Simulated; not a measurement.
# Bands by layer and vacuum level of bilayer T-VSe2, part 4 of 4

How far below the vacuum do the levels of bilayer T-VSe2 lie, and where along the normal do they sit? The plain 1×1 cell leaves out the charge-density wave that the real sheet forms.

DFT, PBEsol, plane-wave PAW, default files, scalar-relativistic (the session's first sound run).

So far, work function, upper face (eV): step 3 (relaxation) 5.06; step 4 (bands by layer) 5.13.

## 6. With LDA

This step: DFT, LDA, plane-wave PAW, default files, scalar-relativistic.

System of this step: VSe2. The cell holds 6 atoms: 4 Se and 2 V. Its edges and angles: a = 3.355 Å, b = 3.355 Å, c = 24.201 Å, α = 90.0°, β = 90.0°, γ = 120.0°. It derives from VSe2. How the cell was made: sheets cut from a layered crystal; 2 sheets. Regions: L1, 1 atom (1 Se); L2, 1 atom (1 V); L3, 1 atom (1 Se); rest, 3 atoms (2 Se and 1 V). Vacuum lies along c.

The run is repeated with LDA on the same cell, to see how much the levels hang on the functional.

Contents of input.yaml:

```yaml
crystal:
  lattice:
    - [3.3550000002, 0.0, 0.0]
    - [-1.6775000001, 2.9055152298, 0.0]
    - [0.0, 0.0, 24.201]
  atoms:
    - { symbol: Se, position: [0.3333333333, 0.6666666667, 0.6805014019] }
    - { symbol: V, position: [0.0, 0.0, 0.6166225965], spin: 2.0 }
    - { symbol: Se, position: [0.6666666667, 0.3333333333, 0.5536621722] }
    - { symbol: Se, position: [0.3333333333, 0.6666666667, 0.4463378278] }
    - { symbol: V, position: [0.0, 0.0, 0.3833774035], spin: 2.0 }
    - { symbol: Se, position: [0.6666666667, 0.3333333333, 0.3194985981] }
magnetization:
  spin_polarized: true
kpoints:
  mp_grid: { grid: [12, 12, 1] }
scf:
  occupations: { method: fermi_dirac, width: 0.02 }
  n_extra_bands: 8
hamiltonian:
  xc: lda
  pseudopotentials: { kind: paw }
output:
  forces: true
  write_potential: true
  volumetric_format: []
  eigenstates:
    kpoints:
      - [0.33333333, 0.33333333, 0.0]
      - [0.31666667, 0.31666667, 0.0]
      - [0.3, 0.3, 0.0]
      - [0.28333333, 0.28333333, 0.0]
      - [0.26666667, 0.26666667, 0.0]
      - [0.25, 0.25, 0.0]
      # [... 40 more points ...]
      - [0.36666667, 0.26666667, 0.0]
      - [0.35, 0.3, 0.0]
    e_range: [-8.0, 6.0]
    unfold:
      supercell_matrix: [[1, 0, 0], [0, 1, 0], [0, 0, 1]]
      layers:
        axis: 3
        edges: [0.154216, 0.414857, 0.414957, 0.585042, 0.585142, 0.845784]
```

The run is started by

```bash
> dft run input.yaml --threads 4 --pin off --max-ram 14336MiB --backend cpu --events-out ev --progress --plain --runs-dir out
```

Numbers of over 12 decimals in the logs are rounded to 6 here.

The program printed:

```text
[...]
Crystal: 6 atoms, lattice volume = 235.911 Å³
Basis set: ecut = 420 eV, 4641 PW (Γ)
Bands: 53, of which v1, the nominal top of the filled ones, is band 45 counted from 1 (44 counted from 0)
Symmetry: 12 space group operations
[...]
k-points: 19 of 144
[...]
Starting moments: Σ|m| = 4 μB on 2 of 6 sites
[...]
SCF iter   1: F=—  HF=-27259.843381 eV  |F-HF|=—  |Δ(HF+E_count)|=         —  Δρ=4.96e-2 (↑4.96e-2 ↓2.60e-2)  dr2=3.31e0  dr2_m=2.71e0  M=0.968 μB ∫|m|=1.332 μB  β_m=0.30  ethr=3.10e-3  ⟨swp⟩=8.7  Hψ=8083  notcnv=0
[...]
SCF iter  12: F=-27258.039090 eV  HF=-27258.039090 eV  |F-HF|=1.46e-10  |Δ(HF+E_count)|=   1.45e-9  Δρ=8.66e-8 (↑8.66e-8 ↓7.49e-8)  dr2=5.79e-11  dr2_m=1.39e-12  M=0.923 μB ∫|m|=1.134 μB  ethr=1.26e-12  ⟨swp⟩=5.0  Hψ=9896  notcnv=0
SCF 1 converged in 12 iterations: F = -27258.039090 eV  dr2 = 5.79e-11
[...]
SCF converged after 12 iterations
Magnetization: 0.9233 μB (45.4617 up, 44.5383 down)
Absolute magnetization: 1.1310 μB (∫|ρ↑−ρ↓|, with the PAW one-centre terms)
[...]
Per-site moments (μB) at R_I (Å): [(-0.019311, 1.022294), (0.423426, 1.016600), (-0.013145, 1.016600), (-0.013145, 1.016600), (0.423426, 1.016600), (-0.019311, 1.022294)]
Free energy (F): -27258.039090 eV
[...]
Internal energy: -27258.035078 eV  (E = F + TS)
E sigma→0 (E₀):  -27258.037084 eV
Entropy (-TS):   -0.004012 eV (-0.669 meV/atom)
Fermi energy:    2.690859 eV
[...]
--- Forces (eV/Å), atoms counted from 1 ---
  atom   1  Se    -0.00000000    -0.00000000    -0.20771318
  atom   2  V      0.00000000     0.00000000     0.02432375
  atom   3  Se     0.00000000     0.00000000     0.30518262
  atom   4  Se    -0.00000000    -0.00000000    -0.30518262
  atom   5  V      0.00000000    -0.00000000    -0.02432375
  atom   6  Se     0.00000000     0.00000000     0.20771318
  max |Σ_I F_I| component: 8.33e-17 eV/Å
--- Band table (eV; the first three rows and the last of 38) ---
  k-point 0 ↑: bands = [... 41 lower, 2.3568, 2.3677, 2.3677, 2.5257, 3.2850, 3.2850, 3.3181, 3.5114, ... 4 higher]
  k-point 1 ↑: bands = [... 41 lower, 2.0273, 2.1136, 2.1746, 2.4646, 2.7460, 3.3812, 3.4371, 3.6418, ... 4 higher]
  k-point 2 ↑: bands = [... 41 lower, 1.7136, 1.8318, 1.8984, 2.3466, 2.5552, 3.3381, 3.5762, 3.7880, ... 4 higher]
  k-point 18 ↓: bands = [... 41 lower, -0.1249, 0.2228, 0.2228, 3.5544, 3.5604, 3.5648, 3.5648, 3.8681, ... 4 higher]
```

Wall time 22 s (4 threads of Arm Neoverse V1, shared host); peak memory 0.92 GiB; 86 s of CPU time.

This step gave:

* free energy: -27258.0391 eV
* energy at zero smearing: -27258.0371 eV
* smearing term TS: 0.004012 eV
* Fermi energy: 2.691 eV
* magnetization: 0.9233 μB
* absolute magnetization: 1.131 μB
* site moments: -0.01931, 0.4234, -0.01314, -0.01314, 0.4234, -0.01931 μB
* work function, upper face: 5.362 eV
* work function, lower face: 5.362 eV

A(k,E), total, spin up over k along the path and E. Zero: Fermi level.

Ten even steps from '_' (0.0 eV⁻¹) to '@' (6.6 eV⁻¹), each cell a mean:
```
..::::....::..::======::....====--====----==========--::::..
==--::::::--++++--::..________::--::::::::..____..::========
..::::----::........__________....::....____________........
....::::::--------==--::..::--========------------::::::....
%%%%%%##**********++**##@@%%**++++++********++++++**##%%%%%%
++++**++++--::::::::--======--::..........::::::::--==++++++
____....::--========++%%@@%%++====--::..........::--::..____
____________..::--++%%**==**%%##++========++++++--..________
__________..----==**==::::::--====++****++======::__________
______..::==--==**++::..__....====--::::--------==--..______
..::--==----**++==----==--==----++------::......::++==--::..
####++==****========++##%%##++====++--==++******++++****####
++++**##**==--==::----::....----::----::----====++******++++
::--==++--::==--::::..________::::--==::..::::::::::--==--::
::==--..::++==--::..____________::--==++--..________..::==::
##++======--::....::::......::::....::----::::::::::::--++##
**++++++==::::..__________________..::----::::::::::::--==**
........______........______....::..____::--......::--==::..
____________________....::....____________..--====--..______
____________________________________________________________
____________________________________________________________
____________________________________________________________
```
Columns: k along the path (Å⁻¹) from 0 to 2.95; rows upwards: E (eV) from -7.7 to 2.87.

Peaks of A(k,E) at the labelled points: for each region the eleven nearest the zero at most, each over 6 % of that point's highest, and the highest may be left out; weight and spread sum the levels within three half widths or 0.3 eV, so near peaks share levels. Peaks of the spectral function, the first 40 of 80 rows:

| point | weight on | E (eV) | A (1/eV) | weight near the peak | rms spread of levels (eV) |
| --- | --- | --- | --- | --- | --- |
| K | total | -4.98 | 13.51 | 6 | 0.027 |
| K | total | -4.48 | 13.35 | 6 | 0.037 |
| K | total | -3.54 | 5.58 | 2 | 0.012 |
| K | total | -2.88 | 12.31 | 10 | 0.199 |
| K | total | -2.54 | 9.922 | 9 | 0.189 |
| K | total | 0.5 | 10.41 | 10 | 0.181 |
| K | total | 0.86 | 14.66 | 12 | 0.24 |
| K | total | 2.14 | 6.01 | 4 | 0.113 |
| K | total | 2.32 | 5.937 | 4 | 0.113 |
| K | top | -4.96 | 2.446 | 1.881 | 0.234 |
| K | top | -4.48 | 5.361 | 2.537 | 0.036 |
| K | top | -3.54 | 2.059 | 0.764 | 0.012 |
| K | top | -2.86 | 3.978 | 3.379 | 0.195 |
| K | top | -2.54 | 3.691 | 3.144 | 0.186 |
| K | top | 0.5 | 4.737 | 4.556 | 0.181 |
| K | top | 0.86 | 6.66 | 5.465 | 0.24 |
| K | top | 2.14 | 2.614 | 1.74 | 0.113 |
| K | top | 2.32 | 2.588 | 1.74 | 0.113 |
| K | middle | -4.98 | 8.624 | 4.104 | 0.027 |
| K | middle | -4.48 | 2.623 | 0.925 | 0.037 |
| K | middle | -3.54 | 1.461 | 0.471 | 0.012 |
| K | middle | -2.92 | 4.466 | 2.761 | 0.145 |
| K | middle | -2.56 | 2.545 | 3.238 | 0.193 |
| K | middle | 0.52 | 0.934 | 0.885 | 0.177 |
| K | middle | 0.86 | 1.338 | 1.066 | 0.237 |
| K | middle | 2.14 | 0.78 | 0.518 | 0.113 |
| Γ | total | -5.96 | 4.216 | 2 | 0.028 |
| Γ | total | -4.7 | 4.17 | 2 | 0.039 |
| Γ | total | -2.5 | 16.85 | 10 | 0.085 |
| Γ | total | -0.92 | 5.155 | 2 | 0.042 |
| Γ | total | -0.3 | 11.62 | 9 | 0.184 |
| Γ | total | 0.06 | 12.77 | 10 | 0.2 |
| Γ | total | 0.62 | 15.07 | 11 | 0.191 |
| Γ | total | 0.78 | 14.33 | 10 | 0.122 |
| Γ | top | -5.96 | 1.249 | 0.586 | 0.028 |
| Γ | top | -4.7 | 1.736 | 0.839 | 0.039 |
| Γ | top | -2.5 | 6.434 | 3.819 | 0.085 |
| Γ | top | -0.92 | 2.005 | 0.762 | 0.042 |
| Γ | top | -0.32 | 5.193 | 4.107 | 0.184 |
| Γ | top | 0.06 | 5.573 | 4.528 | 0.2 |

From the Fermi level. Table of planar mean, electrostatic potential by z:

| z (Å) | planar mean, electrostatic potential (eV) |
| --- | --- |
| 0 | 5.36 |
| 1 | 5.36 |
| 2 | 5.36 |
| 3 | 5.36 |
| 4 | 5.36 |
| 5 | 5.35 |
| 6 | 5.07 |
| 7 | -0.638 |
| 8 | -4.82 |
| 9 | -7.89 |
| 10 | -6.14 |
| 11 | -4.28 |
| 12 | 2.95 |
| 13 | -3.70 |
| 14 | -5.58 |
| 15 | -8.38 |
| 16 | -5.05 |
| 17 | -2.67 |
| 18 | 4.81 |
| 19 | 5.33 |
| 20 | 5.36 |
| 21 | 5.36 |
| 22 | 5.36 |
| 23 | 5.36 |
| 24 | 5.36 |

Levels are drawn here with a half width of 0.15 eV, so heights of A(k,E) don't compare between steps with other widths.

Side by side:

| quantity | this run | base run | difference |
| --- | --- | --- | --- |
| work function, upper face (eV) | 5.3615 | 5.1282 | 0.233 |
| work function, lower face (eV) | 5.3615 | 5.1282 | 0.233 |

The two runs differ clearly in the work function, upper face: 5.36 eV against 5.13 eV.

The cell carries a net spin moment of 0.92 μB and an absolute one of 1.13 μB.

## 7. Constant-energy maps

This step: DFT, PBEsol, plane-wave PAW, default files, scalar-relativistic.

Analysers record intensity over the zone at fixed energy, so the same weights are taken on a square grid of wave vectors.

input.yaml, the sections that differ from step 6:

```yaml
hamiltonian:
  xc: pbesol
  pseudopotentials: { kind: paw }
output:
  forces: true
  write_potential: true
  volumetric_format: []
  eigenstates:
    kpoints:
      - [0.2839532, -0.2620913, 0.0]
      - [0.3436237, -0.2919266, 0.0]
      - [0.4032943, -0.3217619, 0.0]
      - [0.4629649, -0.3515972, 0.0]
      - [-0.4773646, -0.3814325, 0.0]
      - [-0.417694, -0.4112678, 0.0]
      # [... 161 more points ...]
      - [-0.0596706, 0.0298353, 0.0]
      - [0.0, 0.0, 0.0]
    e_range: [-3.0, 1.5]
    unfold:
      supercell_matrix: [[1, 0, 0], [0, 1, 0], [0, 0, 1]]
      layers:
        axis: 3
        edges: [0.154216, 0.414857, 0.414957, 0.585042, 0.585142, 0.845784]
# crystal, magnetization, kpoints, scf: as in step 6
```

The program printed:

```text
[...]
Crystal: 6 atoms, lattice volume = 235.911 Å³
Basis set: ecut = 420 eV, 4641 PW (Γ), exchange–correlation on 48×48×324 points (8 copies of the dense FFT grid, shifted against one another)
Bands: 53, of which v1, the nominal top of the filled ones, is band 45 counted from 1 (44 counted from 0)
Symmetry: 12 space group operations
[...]
k-points: 19 of 144
[...]
Starting moments: Σ|m| = 4 μB on 2 of 6 sites
[...]
SCF iter   1: F=—  HF=-27473.259462 eV  |F-HF|=—  |Δ(HF+E_count)|=         —  Δρ=4.66e-2 (↑4.66e-2 ↓2.33e-2)  dr2=3.22e0  dr2_m=2.27e0  M=1.159 μB ∫|m|=1.674 μB  β_m=0.30  ethr=3.10e-3  ⟨swp⟩=8.8  Hψ=8148  notcnv=0
[...]
SCF iter  13: F=-27471.604132 eV  HF=-27471.604132 eV  |F-HF|=9.55e-9  |Δ(HF+E_count)|=   1.58e-8  Δρ=9.63e-7 (↑9.63e-7 ↓7.88e-7)  dr2=1.05e-8  dr2_m=2.19e-11  M=1.128 μB ∫|m|=1.492 μB  ethr=7.29e-12  ⟨swp⟩=12.3  Hψ=13428  notcnv=0
SCF 1 converged in 13 iterations: F = -27471.604132 eV  dr2 = 1.05e-8
[...]
SCF converged after 13 iterations
Magnetization: 1.1276 μB (45.5638 up, 44.4362 down)
Absolute magnetization: 1.4855 μB (∫|ρ↑−ρ↓|, with the PAW one-centre terms)
[...]
Per-site moments (μB) at R_I (Å): [(-0.033442, 1.022294), (0.539918, 1.016600), (-0.025244, 1.016600), (-0.025244, 1.016600), (0.539918, 1.016600), (-0.033442, 1.022294)]
Free energy (F): -27471.604132 eV
[...]
Internal energy: -27471.600794 eV  (E = F + TS)
E sigma→0 (E₀):  -27471.602463 eV
Entropy (-TS):   -0.003337 eV (-0.556 meV/atom)
Fermi energy:    2.914466 eV
[...]
--- Forces (eV/Å), atoms counted from 1 ---
  atom   1  Se     0.00000000    -0.00000000     0.06856587
  atom   2  V      0.00000000     0.00000000     0.04416194
  atom   3  Se     0.00000000     0.00000000     0.10012447
  atom   4  Se    -0.00000000    -0.00000000    -0.10012447
  atom   5  V      0.00000000    -0.00000000    -0.04416194
  atom   6  Se     0.00000000     0.00000000    -0.06856587
  max |Σ_I F_I| component: 2.78e-17 eV/Å
--- Band table (eV; the first three rows and the last of 38) ---
  k-point 0 ↑: bands = [... 41 lower, 2.4820, 2.4928, 2.4928, 2.6639, 3.4791, 3.5037, 3.5037, 3.7303, ... 4 higher]
  k-point 1 ↑: bands = [... 41 lower, 2.1846, 2.2547, 2.3108, 2.5999, 2.9071, 3.5782, 3.6371, 3.8474, ... 4 higher]
  k-point 2 ↑: bands = [... 41 lower, 1.8686, 1.9804, 2.0774, 2.4788, 2.7010, 3.5091, 3.7566, 3.9757, ... 4 higher]
  k-point 18 ↓: bands = [... 41 lower, 0.0609, 0.4148, 0.4148, 3.8737, 3.8737, 3.8755, 3.8812, 4.1758, ... 4 higher]
```

The job ended after 49 s (4 threads; peak memory 2 GiB; 3.2 min of CPU time).

Numbers from this step:

```
free energy               : -27471.6041 eV
energy at zero smearing   : -27471.6025 eV
smearing term TS          : 0.003337 eV
Fermi energy              : 2.914 eV
magnetization             : 1.128 μB
absolute magnetization    : 1.485 μB
site moments              : -0.03344, 0.5399, -0.02524, -0.02524, 0.5399, -0.03344 μB
work function, upper face : 5.128 eV
work function, lower face : 5.128 eV
```

A(k, E = -0.30 eV), top over kx and ky. Zero: Fermi level; centre [0, 0, 0]; axes [1, 0, 0], [0, 1, 0].

Values in eV⁻¹, 12 rows by 16 columns, each cell a mean:
```
1.59 1.50 1.04 0.68 0.49 0.56 1.15 1.57 1.57 1.15 0.56 0.49 0.68 1.04 1.50 1.59
1.65 1.24 0.63 0.45 0.41 0.53 1.13 1.57 1.57 1.13 0.53 0.41 0.45 0.63 1.24 1.65
1.58 1.56 1.30 0.93 0.62 0.64 1.21 1.56 1.56 1.21 0.64 0.62 0.93 1.30 1.56 1.58
1.52 1.54 1.51 1.55 1.41 1.32 1.55 1.58 1.58 1.55 1.32 1.41 1.55 1.51 1.54 1.52
0.82 1.13 1.46 1.54 1.57 1.60 1.77 1.98 1.98 1.77 1.60 1.57 1.54 1.46 1.13 0.82
0.43 0.49 0.71 1.19 1.59 1.72 2.28 3.34 3.34 2.28 1.72 1.59 1.19 0.71 0.49 0.43
0.43 0.49 0.71 1.19 1.59 1.72 2.28 3.34 3.34 2.28 1.72 1.59 1.19 0.71 0.49 0.43
0.82 1.13 1.46 1.54 1.57 1.60 1.77 1.98 1.98 1.77 1.60 1.57 1.54 1.46 1.13 0.82
1.52 1.54 1.51 1.55 1.41 1.32 1.55 1.58 1.58 1.55 1.32 1.41 1.55 1.51 1.54 1.52
1.58 1.56 1.30 0.93 0.62 0.64 1.21 1.56 1.56 1.21 0.64 0.62 0.93 1.30 1.56 1.58
1.65 1.24 0.63 0.45 0.41 0.53 1.13 1.57 1.57 1.13 0.53 0.41 0.45 0.63 1.24 1.65
1.59 1.50 1.04 0.68 0.49 0.56 1.15 1.57 1.57 1.15 0.56 0.49 0.68 1.04 1.50 1.59
```
Columns: kx (Å⁻¹) from -1.34 to 1.34; rows upwards: ky (Å⁻¹) from -1.34 to 1.34.

A(k, E = -0.80 eV), top over kx and ky. Zero: Fermi level; centre [0, 0, 0]; axes [1, 0, 0], [0, 1, 0].

Values in eV⁻¹, 12 rows by 16 columns, each cell a mean:
```
1.24 0.60 0.33 0.25 0.22 0.23 0.35 1.20 1.20 0.35 0.23 0.22 0.25 0.33 0.60 1.24
0.95 0.42 0.25 0.21 0.20 0.22 0.34 1.22 1.22 0.34 0.22 0.20 0.21 0.25 0.42 0.95
1.45 0.90 0.46 0.30 0.24 0.25 0.37 1.21 1.21 0.37 0.25 0.24 0.30 0.46 0.90 1.45
0.86 1.32 1.49 1.03 0.59 0.48 0.68 1.50 1.50 0.68 0.48 0.59 1.03 1.49 1.32 0.86
0.28 0.36 0.67 1.18 1.49 1.55 1.87 2.76 2.76 1.87 1.55 1.49 1.18 0.67 0.36 0.28
0.21 0.22 0.26 0.40 0.82 2.05 3.29 3.07 3.07 3.29 2.05 0.82 0.40 0.26 0.22 0.21
0.21 0.22 0.26 0.40 0.82 2.05 3.29 3.07 3.07 3.29 2.05 0.82 0.40 0.26 0.22 0.21
0.28 0.36 0.67 1.18 1.49 1.55 1.87 2.76 2.76 1.87 1.55 1.49 1.18 0.67 0.36 0.28
0.86 1.32 1.49 1.03 0.59 0.48 0.68 1.50 1.50 0.68 0.48 0.59 1.03 1.49 1.32 0.86
1.45 0.90 0.46 0.30 0.24 0.25 0.37 1.21 1.21 0.37 0.25 0.24 0.30 0.46 0.90 1.45
0.95 0.42 0.25 0.21 0.20 0.22 0.34 1.22 1.22 0.34 0.22 0.20 0.21 0.25 0.42 0.95
1.24 0.60 0.33 0.25 0.22 0.23 0.35 1.20 1.20 0.35 0.23 0.22 0.25 0.33 0.60 1.24
```
Columns: kx (Å⁻¹) from -1.34 to 1.34; rows upwards: ky (Å⁻¹) from -1.34 to 1.34.

Levels are drawn here with a half width of 0.2 eV, so heights of A(k,E) don't compare between steps with other widths.

In the map at -0.30 eV the intensity peaks 0.16 Å⁻¹ from the map's centre (the map runs past the first zone), and 64 % of the points pass 30 % of that peak; the grid step of 0.11 Å⁻¹ is coarse against sharp contours.

## 8. Outcome

```
work function : 5.13 eV
```

The Fermi level of bilayer T-VSe2 lies 5.13 eV below the vacuum. At 21.2 eV the valence spectrum has its highest listed peaks within 10.8 eV at 1.8 eV (Se 4p), 2.5 eV (Se 4p), 3.0 eV (Se 4p), 4.5 eV (Se 4p) and 5.1 eV (Se 4p). At 1486.7 eV the valence spectrum has its highest listed peaks within 13 eV at 1.8 eV (Se 4p), 2.5 eV (Se 4p), 3.0 eV (Se 4p), 4.5 eV (Se 4p) and 12.7 eV (Se 4s). The shell named is the one with most of the intensity, cross sections included, not always the one with most states there. In the main run, from 1486.7 eV towards hard X-rays the Se 4s share grows by 31 points, as its cross section falls more slowly with photon energy than those of the shells it gains on. With LDA, the work function moves from 5.13 to 5.36 eV. The state is magnetic, reached from one typed start. This material forms a charge-density wave below an ordering temperature, which the 1×1 cell can't hold. The in-plane lattice is the parent's, not this functional's own. Small or evenly spaced maxima in the DOS and spectra can be ripples of the k-mesh.

[Logs are printed without paths, hosts, clocks, repeated set-up lines and the standing remarks that a program may print on its own settings, such as how far it seeks lower states.]

[Hosts, paths, dates, database ids (printed as entryN), source tags and the programs' standing remarks are cut or masked in the printed files.]

[Maps of the electrostatic potential energy from the program leave out the sawtooth potential of an applied field or a dipole correction, so their vacuum need not be flat; work functions include it.]
